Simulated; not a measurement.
# From r2SCAN to G0W0: CsCu2I3 (Cmcm), part 2 of 2

How far does one-shot GW move the r2SCAN gap of CsCu2I3 (Cmcm)?

r2SCAN, then G0W0 on it, plane waves, PAW. Known limits of the many-body steps: finite bands, screening cutoff and k mesh; no spin-orbit coupling in G0W0; d shells not analysed; screening cutoff under 40 eV in some runs.

So far. Step 2 (Bands along the symmetry lines): Over mesh and path the gap is 2.497 eV, direct, at k = Γ.

In doubt: one-shot GW on d or f shells is unsure (step 3), so the values of those runs are not to be relied on; masses and optical values from hybrid runs of this build are listed as unsure (in some of the runs), which bears on the screening that GW takes from such a start.

### Step 3. The quasiparticle correction

G0W0 replaces the xc potential by a self-energy built once from the orbitals of the start. Levels are corrected in the window of bands that the input names, at points of the mesh.

This step: G0W0 on r2SCAN, plane waves, PAW.

input.yaml

```yaml
crystal:
  lattice:
    - [5.27395, -6.58625, 0.0]
    - [5.27395, 6.58625, 0.0]
    - [0.0, 0.0, 6.09718]
  atoms:
    - { symbol: Cs, position: [0.3278, 0.6722, 0.25] }
    - { symbol: Cs, position: [0.6722, 0.3278, 0.75] }
    - { symbol: Cu, position: [0.851, 0.851, 0.0] }
    - { symbol: Cu, position: [0.149, 0.149, 0.5] }
    - { symbol: Cu, position: [0.149, 0.149, 0.0] }
    - { symbol: Cu, position: [0.851, 0.851, 0.5] }
    - { symbol: I, position: [0.8796, 0.1204, 0.25] }
    - { symbol: I, position: [0.1204, 0.8796, 0.75] }
    - { symbol: I, position: [0.836, 0.598, 0.25] }
    - { symbol: I, position: [0.164, 0.402, 0.75] }
    - { symbol: I, position: [0.598, 0.836, 0.75] }
    - { symbol: I, position: [0.402, 0.164, 0.25] }
kpoints:
  mp_grid: { grid: [2, 2, 2] }
hamiltonian:
  xc: r2scan
scf:
  occupations: { method: fixed }
gw:
  n_empty_bands: 961
  ecut_chi: 100.0
  qp_bands: [v4, c4]
  qp_kpoints: band_edges
  screening: { model: contour_deformation }
```

Launch:

```sh
> dft run input.yaml --threads 24 --pin off --max-ram 82944MiB --backend cuda --events-out ev --progress --plain --runs-dir out --devices 1 --max-vram 78GiB
```

Numbers of over 12 decimals in the logs are rounded to 6 here.

The log of the run:

```text
GPUs: using 1 of 1 available (devices: 1).
[...]
Crystal: 12 atoms, lattice volume = 423.578 Å³
Basis set: ecut = 500 eV, 10765 PW (Γ), exchange–correlation on 256×256×180 points (64 copies of the dense FFT grid, shifted against one another)
Bands: 118, of which v1, the nominal top of the filled ones, is band 98 counted from 1 (97 counted from 0)
Symmetry: 8 space group operations
[...]
k-points: 6 of 8
[...]
SCF iter   1: F=—  HF=-83073.777029 eV  |F-HF|=—  |Δ(HF+E_count)|=         —  Δρ=1.66e-2  dr2=6.99e-1  dr2_τ=7.73e-3  ethr=1.77e-3  ⟨swp⟩=5.3  Hψ=2276  notcnv=0  defer=100
[...]
SCF iter   9: F=-83073.692983 eV  HF=-83073.692983 eV  |F-HF|=1.28e-9  |Δ(HF+E_count)|=   7.82e-8  Δρ=1.75e-6  dr2=1.41e-8  dr2_τ=1.01e-10  ethr=5.10e-11  ⟨swp⟩=15.5  Hψ=3821  notcnv=0
SCF 1 converged in 9 iterations: F = -83073.692983 eV  dr2 = 1.41e-8
[...]
SCF converged after 9 iterations
[...]
--- G₀W₀: contour deformation, 7 samples at zero and on the imaginary axis and 1 off it, 8 q-points, 961 empty bands' worth ---
  eigenvalues of the whole cell's RPA ε∞ on this k-mesh (on a slab, of 1 + 4πα/V) = 3.8059, 3.8837, 3.9416; static W/v taken at q = 0 is 0.257283
  bands read: the sum over 1059 bands ends inside a degenerate multiplet in 3 slots, whose members it reads at an even weight; the widest, k=1: bands 1059 to 1060 (counted from 1) at 1/2 each
  gw.qp_kpoints: band_edges: 6 of 6 stored k-points solved, in 1 pass; an edge of the gap read off the rows below is read off those points alone
    ik  band        ε_KS         Σx   Σc(E_QP)       V_xc       Z   E_QP_lin       E_QP  E_QP is
     0    95      5.5798   -36.1750     5.9657   -29.5896  0.7181     4.9514     4.9601  root
     0    96      6.0319   -32.4423     4.8176   -27.0039  0.7405     5.4038     5.4111  root
     0    97      6.0570   -35.6486     5.4683   -29.6028  0.7301     5.4728     5.4795  root
     0    98      6.2437   -34.9115     5.1931   -29.1507  0.7357     5.6700     5.6760  root
     0    99      8.7399    -6.8001    -3.5998   -10.6903  0.8227     9.0312     9.0303  root
     0   100      9.5652    -7.9189    -2.9486   -11.1944  0.8177     9.8934     9.8922  root
     0   101      9.6592    -7.8597    -3.4771   -11.8778  0.8099    10.2039    10.2002  root
     0   102      9.6776    -8.5271    -3.6867   -12.8665  0.8060    10.3357    10.3303  root
     1    95      5.8566   -37.3289     6.0296   -30.7210  0.7199     5.2712     5.2783  root
     1    96      5.8566   -37.3289     6.0296   -30.7210  0.7199     5.2712     5.2783  root
     1    97      5.8869   -37.6305     6.0501   -31.0146  0.7195     5.3142     5.3211  root
     1    98      5.8869   -37.6305     6.0501   -31.0146  0.7195     5.3142     5.3211  root
     1    99      9.3608    -7.3104    -3.5895   -11.3556  0.8144     9.8190     9.8165  root
     1   100      9.3608    -7.3104    -3.5895   -11.3556  0.8144     9.8190     9.8165  root
     1   101      9.5933    -8.0006    -3.6396   -12.1773  0.8104    10.1340    10.1304  root
     1   102      9.5933    -8.0006    -3.6396   -12.1773  0.8104    10.1340    10.1304  root
     2    95      5.6333   -36.6247     6.0370   -29.9860  0.7169     5.0235     5.0316  root
     2    96      5.7443   -35.6752     5.7258   -29.3301  0.7241     5.1169     5.1251  root
     2    97      5.9979   -36.1490     5.6387   -29.9374  0.7268     5.4183     5.4250  root
     2    98      6.1353   -34.8893     5.2685   -29.0427  0.7337     5.5508     5.5572  root
     2    99      9.6923    -7.7360    -3.7354   -11.8822  0.8118    10.1053    10.1031  root
     2   100      9.8429    -8.3096    -3.3297   -12.1006  0.8103    10.3069    10.3043  root
     2   101      9.8848    -8.1915    -3.6613   -12.4590  0.8056    10.4959    10.4910  root
     2   102      9.9315    -8.9012    -3.8495   -13.4415  0.8014    10.6287    10.6224  root
     3    95      5.8486   -38.4887     6.2456   -31.6853  0.7162     5.2840     5.2907  root
     3    96      5.8486   -38.4887     6.2456   -31.6853  0.7162     5.2840     5.2907  root
     3    97      5.8844   -37.3955     6.0046   -30.8186  0.7204     5.3051     5.3121  root
     3    98      5.8844   -37.3955     6.0046   -30.8186  0.7204     5.3051     5.3121  root
     3    99      9.7781    -8.2953    -3.7519   -12.5900  0.8070    10.3248    10.3210  root
     3   100      9.7781    -8.2953    -3.7519   -12.5900  0.8070    10.3248    10.3210  root
     3   101     10.2119    -8.3471    -3.7863   -12.7043  0.8048    10.7872    10.7827  root
     3   102     10.2119    -8.3471    -3.7863   -12.7043  0.8048    10.7872    10.7827  root
     4    95      5.5215   -38.8638     6.5908   -31.6915  0.7071     4.9320     4.9400  root
     4    96      5.5290   -37.2100     6.2598   -30.3422  0.7125     4.9124     4.9210  root
     4    97      6.0063   -35.9509     5.5861   -29.7891  0.7273     5.4239     5.4306  root
     4    98      6.0369   -36.1964     5.6168   -30.0072  0.7276     5.4580     5.4646  root
     4    99      9.7410    -8.1920    -3.8746   -12.7530  0.8044    10.4335    10.4274  root
     4   100     10.0083    -7.5553    -3.6670   -11.6488  0.8125    10.4371    10.4347  root
     4   101     10.0916    -7.5076    -3.7497   -11.8477  0.8067    10.6867    10.6819  root
     4   102     10.3203    -7.2772    -3.3196   -10.8805  0.8163    10.6051    10.6041  root
     5    95      5.7889   -37.5646     6.0782   -30.9134  0.7183     5.2088     5.2160  root
     5    96      5.7889   -37.5646     6.0782   -30.9134  0.7183     5.2088     5.2160  root
     5    97      5.9314   -37.9622     6.0609   -31.3416  0.7200     5.3652     5.3718  root
     5    98      5.9314   -37.9622     6.0609   -31.3416  0.7200     5.3652     5.3718  root
     5    99     10.4051    -7.9325    -3.9334   -12.4676  0.8044    11.0120    11.0068  root
     5   100     10.4051    -7.9325    -3.9334   -12.4676  0.8044    11.0120    11.0068  root
     5   101     10.5910    -8.5749    -3.9931   -13.2309  0.8003    11.2604    11.2539  root
     5   102     10.5910    -8.5749    -3.9931   -13.2309  0.8003    11.2604    11.2539  root
```

Run time: 14 s. Hardware: 1 × NVIDIA GB200 (shared by 2 runs) with 24 threads of Arm Neoverse V2, shared host; peak memory 4.8 GiB.

This step gave:

| Quantity | Value |
| --- | --- |
| bands summed | 1059 |
| RPA ε∞ on this mesh (eigenvalues) | 3.806, 3.884, 3.942 |
| plane waves in the screening matrix | 955 |
| q-points in the mesh | 8 |
| G0W0 gap over the corrected points | 3.354 eV |
| k of the valence top | 0, 0, 0 |
| k of the conduction bottom | 0, 0, 0 |
| starting gap on the mesh | 2.496 eV |
| Z at the valence top | 0.7357 |
| Z at the conduction bottom | 0.8227 |
| least direct G0W0 gap over the corrected points | 3.354 eV |

Over all 6 irreducible mesh points the G0W0 gap is 3.354 eV, direct, at k = Γ. The r2SCAN gap of this run on the mesh is 2.496 eV. The two states that bound the G0W0 gap lie that far apart at the start, so the correction of the gap is 3.354 − 2.496 = +0.858 eV. The start of this run differs from the step before in mesh (4×4×4 and 2×2×2).

Labels follow the order of the start: v1 is the top filled band, c1 the lowest empty one; levels that stay degenerate share a row, the window can cut a multiplet, doubted levels are not marked in this list, bands outside the window were not corrected, and the list may be a part of the corrected levels. Levels before and after the correction, in eV, zero at the valence-band top of each column:

|  | conduction bottom | valence top |
| --- | --- | --- |
| Kohn-Sham | 2.50 | 0.00 |
| G0W0 | 3.35 | 0.00 |

|  | level | occupation | energy (eV) |
| --- | --- | --- | --- |
| Kohn-Sham | Γ v4 | 2 | -0.664 |
| Kohn-Sham | Γ v3 | 2 | -0.212 |
| Kohn-Sham | Γ v2 | 2 | -0.187 |
| Kohn-Sham | Γ v1 | 2 | 0.000 |
| Kohn-Sham | Γ c1 | 0 | 2.496 |
| Kohn-Sham | Γ c2 | 0 | 3.322 |
| Kohn-Sham | Γ c3 | 0 | 3.416 |
| Kohn-Sham | Γ c4 | 0 | 3.434 |
| G0W0 | Γ v4 | 2 | -0.716 |
| G0W0 | Γ v3 | 2 | -0.265 |
| G0W0 | Γ v2 | 2 | -0.197 |
| G0W0 | Γ v1 | 2 | 0.000 |
| G0W0 | Γ c1 | 0 | 3.354 |
| G0W0 | Γ c2 | 0 | 4.216 |
| G0W0 | Γ c3 | 0 | 4.524 |
| G0W0 | Γ c4 | 0 | 4.654 |

The parts of the quasiparticle energy for the two states that bound the G0W0 gap, in eV on the run's own scale (QP = start + Σx + Σc − Vxc, with Σc at the quasiparticle energy):

| edge | k | band | start | Σx | Σc | Vxc | Z | QP |
| --- | --- | --- | --- | --- | --- | --- | --- | --- |
| valence top | Γ | 98 | 6.244 | −34.911 | 5.193 | −29.151 | 0.736 | 5.676 |
| conduction bottom | Γ | 99 | 8.740 | −6.800 | −3.600 | −10.690 | 0.823 | 9.030 |

### Step 4. Spin-orbit coupling in r2SCAN

This run has two-component orbitals with spin-orbit coupling.

This step: DFT, r2SCAN with spin-orbit coupling, plane waves, PAW.

input.yaml, the sections that differ from step 3:

```yaml
kpoints:
  mp_grid: { grid: [4, 4, 4] }
  band_path:
    path:
      - [0.0, 0.0, 0.0]
      - [-0.5, 0.5, 0.0]
      - [-0.41030077, 0.58969923, 0.0]
      - [0.41030077, 0.41030077, 0.0]
      - [0.0, 0.0, 0.5]
      - [0.41030077, 0.41030077, 0.5]
      - [-0.41030077, 0.58969923, 0.5]
      - [-0.5, 0.5, 0.5]
    npoints: 1
scf:
  occupations: { method: fixed }
  n_extra_bands: 16
magnetization:
  noncollinear: true
  spin_orbit: true
output:
  eigenvalues: true
  forces: true
  stress: true
# crystal, hamiltonian: as in step 3
# gw: removed
```

The log of the run:

```text
[...]
GPUs: using 1 of 1 available (devices: 1).
[...]
non-collinear run that drives no moment, with spin-orbit: no starting moment large enough to seed its density (crystal.atoms[].spin), no starting occupations that ask for one, no magnetisation constraint and no magnetic field, so the semilocal B_xc is pinned to zero
[...]
Crystal: 12 atoms, lattice volume = 423.578 Å³
Basis set: ecut = 500 eV, 10765 PW (Γ), exchange–correlation on 256×256×180 points (64 copies of the dense FFT grid, shifted against one another)
Bands: 212, of which v1, the nominal top of the filled ones, is band 196 counted from 1 (195 counted from 0)
Symmetry: 8 space group operations + 8 with time reversal
[...]
k-points: 21 of 64
Projection manifold: j_resolved (fully-relativistic pseudo-atomic orbitals)
[...]
SCF iter   1: F=—  HF=-82975.544391 eV  |F-HF|=—  |Δ(HF+E_count)|=         —  Δρ=6.68e-2  dr2=2.15e1  dr2_τ=9.36e-3  dr2_m=0.00e0 (ungated)  ethr=3.10e-3  |M|=0.00e0 ∫|m|=0.00e0 μB  |m|>n=0.0e0 m-floor=0.0e0 τ_xc=0.0e0  β_m=0.30  ⟨swp⟩=10.0  Hψ=10076  notcnv=0  defer=248
[...]
spin=Noncollinear: Resta preconditioning applied to the charge; magnetization (m_x, m_y, m_z) channels mix plain (no charge-response kernel on spin).
SCF iter   2: F=—  HF=-82970.981736 eV  |F-HF|=—  |Δ(HF+E_count)|=    4.56e0  Δρ=2.20e-2  dr2=4.98e0  dr2_τ=1.25e-2  dr2_m=0.00e0 (ungated)  ethr=3.10e-3  |M|=0.00e0 ∫|m|=0.00e0 μB  |m|>n=0.0e0 m-floor=0.0e0 τ_xc=0.0e0  β_m=0.36  ⟨swp⟩=5.1  Hψ=6832  notcnv=0  defer=246
SCF iter   3: F=—  HF=-82969.625416 eV  |F-HF|=—  |Δ(HF+E_count)|=    1.36e0  Δρ=1.25e-2  dr2=1.66e0  dr2_τ=1.80e-3  dr2_m=0.00e0 (ungated)  ethr=2.54e-3  |M|=0.00e0 ∫|m|=0.00e0 μB  |m|>n=0.0e0 m-floor=0.0e0 τ_xc=0.0e0  β_m=0.46  ⟨swp⟩=6.2  Hψ=3593  notcnv=0  defer=244
[...]
SCF 1 converged in 11 iterations: F = -82969.187619 eV  dr2 = 1.87e-8
[...]
SCF converged after 11 iterations
[...]
```

Elapsed: 6.6 s, on 1 × NVIDIA GB200 (shared by 2 runs) with 24 threads; peak memory 2.3 GiB; 53 s of CPU time.

Numbers from this step:

- pressure: -0.07275 GPa
- gap: 2.407 eV
- valence top at: Γ
- conduction bottom at: Γ
- least direct gap: 2.407 eV

Over mesh and listed points the gap is 2.407 eV, direct, at k = Γ. r2SCAN+SOC against r2SCAN: 2.407 − 2.497 = −0.090 eV, with the same mesh, set of files (read in its fully relativistic form for the spin-orbit run) and cutoff, and both edges at the same k points. The spin-orbit run sees mesh and listed points alone, so its gap is an upper bound: the coupling can move an edge off these points, and the change over the zone, its sign included where it is small, is not known.

### Step 5. The runs together

Each gap is the least one over the points named; times are wall times on shared hosts, not benchmarks. A G0W0 time includes the run's own self-consistent start. Runs with listed points see these and the mesh alone, so an edge that moves elsewhere is missed. Rows marked * are further runs, not shown as steps, whose inputs differ from the G0W0 step on the same start in the columns given; solver thresholds can differ too.

| level | mesh | files, cutoff | bands summed, screening | points | gap (eV) | valence top | conduction bottom | least direct gap (eV) | time |
| --- | --- | --- | --- | --- | --- | --- | --- | --- | --- |
| r2SCAN | 4×4×4 | soft_2 PAW, 500 eV | - | mesh and path | 2.497 | Γ | Γ | 2.497 | 4.8 s |
| r2SCAN+SOC | 4×4×4 | soft_2 PAW, 500 eV | - | mesh and listed points | 2.407 | Γ | Γ | 2.407 | 6.6 s |
| G0W0@r2SCAN* | 2×2×2 | soft_2 PAW, 500 eV | 256, 30 eV | all 6 irreducible mesh points | 4.373 | Γ | Γ | 4.373 | 6.4 s |
| G0W0@r2SCAN* | 2×2×2 | soft_2 PAW, 500 eV | 545, 60 eV | all 6 irreducible mesh points | 3.629 | Γ | Γ | 3.629 | 8.4 s |
| G0W0@r2SCAN | 2×2×2 | soft_2 PAW, 500 eV | 1059, 100 eV | all 6 irreducible mesh points | 3.354 | Γ | Γ | 3.354 | 14 s |
| G0W0@r2SCAN* | 2×2×2 | soft_2 PAW, 500 eV | 545, 60 eV, plasmon pole | all 6 irreducible mesh points | 3.638 | Γ | Γ | 3.638 | 7.7 s |

### Step 6. Summary of results

```yaml
r2scan_gap_over_mesh_and_path: 2.497 eV, direct, at k = Γ
g0w0_r2scan_gap_over_all_6_irreducible_mesh_points: 3.354 eV, direct, at k = Γ
r2scan_soc_gap_over_mesh_and_listed_points: 2.407 eV
gw_settings: 2×2×2 mesh, 961 empty bands, screening to 100 eV
known_limits: finite bands, screening cutoff and k mesh; no spin-orbit coupling in G0W0; d shells not analysed; screening cutoff under 40 eV in some runs
```

What this shows: Over all 6 irreducible mesh points the G0W0 gap is 3.354 eV, direct, at k = Γ. The r2SCAN gap of this run on the mesh is 2.496 eV. The two states that bound the G0W0 gap lie that far apart at the start, so the correction of the gap is 3.354 − 2.496 = +0.858 eV. The valence state moves by 5.676 − 6.244 = −0.568 eV and the conduction state by 9.030 − 8.740 = +0.290 eV, on the run's own scale; with 256 bands the edge states move by −1.113 and +0.764 eV, so the split between the edges depends on the bands and cutoff. Both edges that r2SCAN shows over mesh and path lie at k points where levels were corrected. Levels at other points were not corrected, so a lower G0W0 gap elsewhere in the zone is not ruled out. From 256 bands and 30 eV to 1059 bands and 100 eV the gap moves by 3.354 − 4.373 = −1.019 eV (rung by rung 4.373, 3.629, 3.354 eV); bands and screening cutoff rise together, so their parts are not told apart. A line in one over the bands through the two highest rungs gives 3.354 + (3.354 − 3.629) × 545 / (1059 − 545) = 3.062 eV, and through the pair below 3.629 + (3.629 − 4.373) × 256 / (545 − 256) = 2.970 eV. The two differ by 0.092 eV, not under the 0.030 eV asked, so the law does not hold well over these rungs and the limit is not known. With the plasmon pole model in place of the contour deformation model and all else as in the G0W0@r2SCAN row with 545 bands, the gap differs by 3.638 − 3.629 = +0.009 eV. G0W0 on other starts in this series, not shown as steps and not all at these settings: 3.945 eV on HSE06 (2×2×2, soft_2 PAW, 545 bands, 60 eV) and 4.192 eV on PBE0 (2×2×2, soft_2 PAW, 545 bands, 60 eV). r2SCAN+SOC against r2SCAN: 2.407 − 2.497 = −0.090 eV, with the same mesh, set of files (read in its fully relativistic form for the spin-orbit run) and cutoff, and both edges at the same k points. The spin-orbit run sees mesh and listed points alone, so its gap is an upper bound: the coupling can move an edge off these points, and the change over the zone, its sign included where it is small, is not known. What spin-orbit coupling does to the G0W0 levels was not computed, so no sum with the G0W0 gap is formed. The G0W0 runs are scalar-relativistic. One-shot GW is known to converge slowly in bands for compounds with shallow d shells. The cell holds Cu; the filling of the d shell and its place against the gap were not analysed here. No pair of G0W0 runs that differ in the mesh alone is shown (2×2×2 is a supercell whose nearest images lie 12 Å apart), so the error from the mesh is not known here. G0W0@r2SCAN runs of this series with other atomic data on the same mesh, not shown as steps, give 3.645 eV (hard PAW, 700 eV, 545 bands, screening to 60 eV; the table's row with the same empty bands and screening cutoff has 3.629 eV); where bands and cutoffs differ too, the part of the files is not isolated. A screening cutoff under 40 eV is crude: G0W0@r2SCAN with 256 bands at 30 eV.

[Paths, hosts, dates, memory and timing lines, banners, echoed tables and standing remarks are left out of the program output.]

[Logs are printed without paths, hosts, clocks, repeated set-up lines and the standing remarks that a program may print on its own settings, such as how far it seeks lower states.]

[Runs of the session that timed out or met a known fault of the program may be left out.]

[Cells called generated may have been cut or substituted from an entry of the Crystallography Open Database or the Materials Project.]

[Hosts, paths, dates, database ids (printed as entryN), source tags and the programs' standing remarks are cut or masked in the printed files.]

[Where an RPA ε∞ is given, it is that of the G0W0 mesh and is not shown converged in it. Names of k-points follow the symmetry that the program found, which can be lower than the space group named. Band edges on a path are those of the sampled points; other points can move an edge, and change direct to indirect where valleys lie close.]

[Hybrid gaps are those of their k-mesh and are not shown converged in it.]
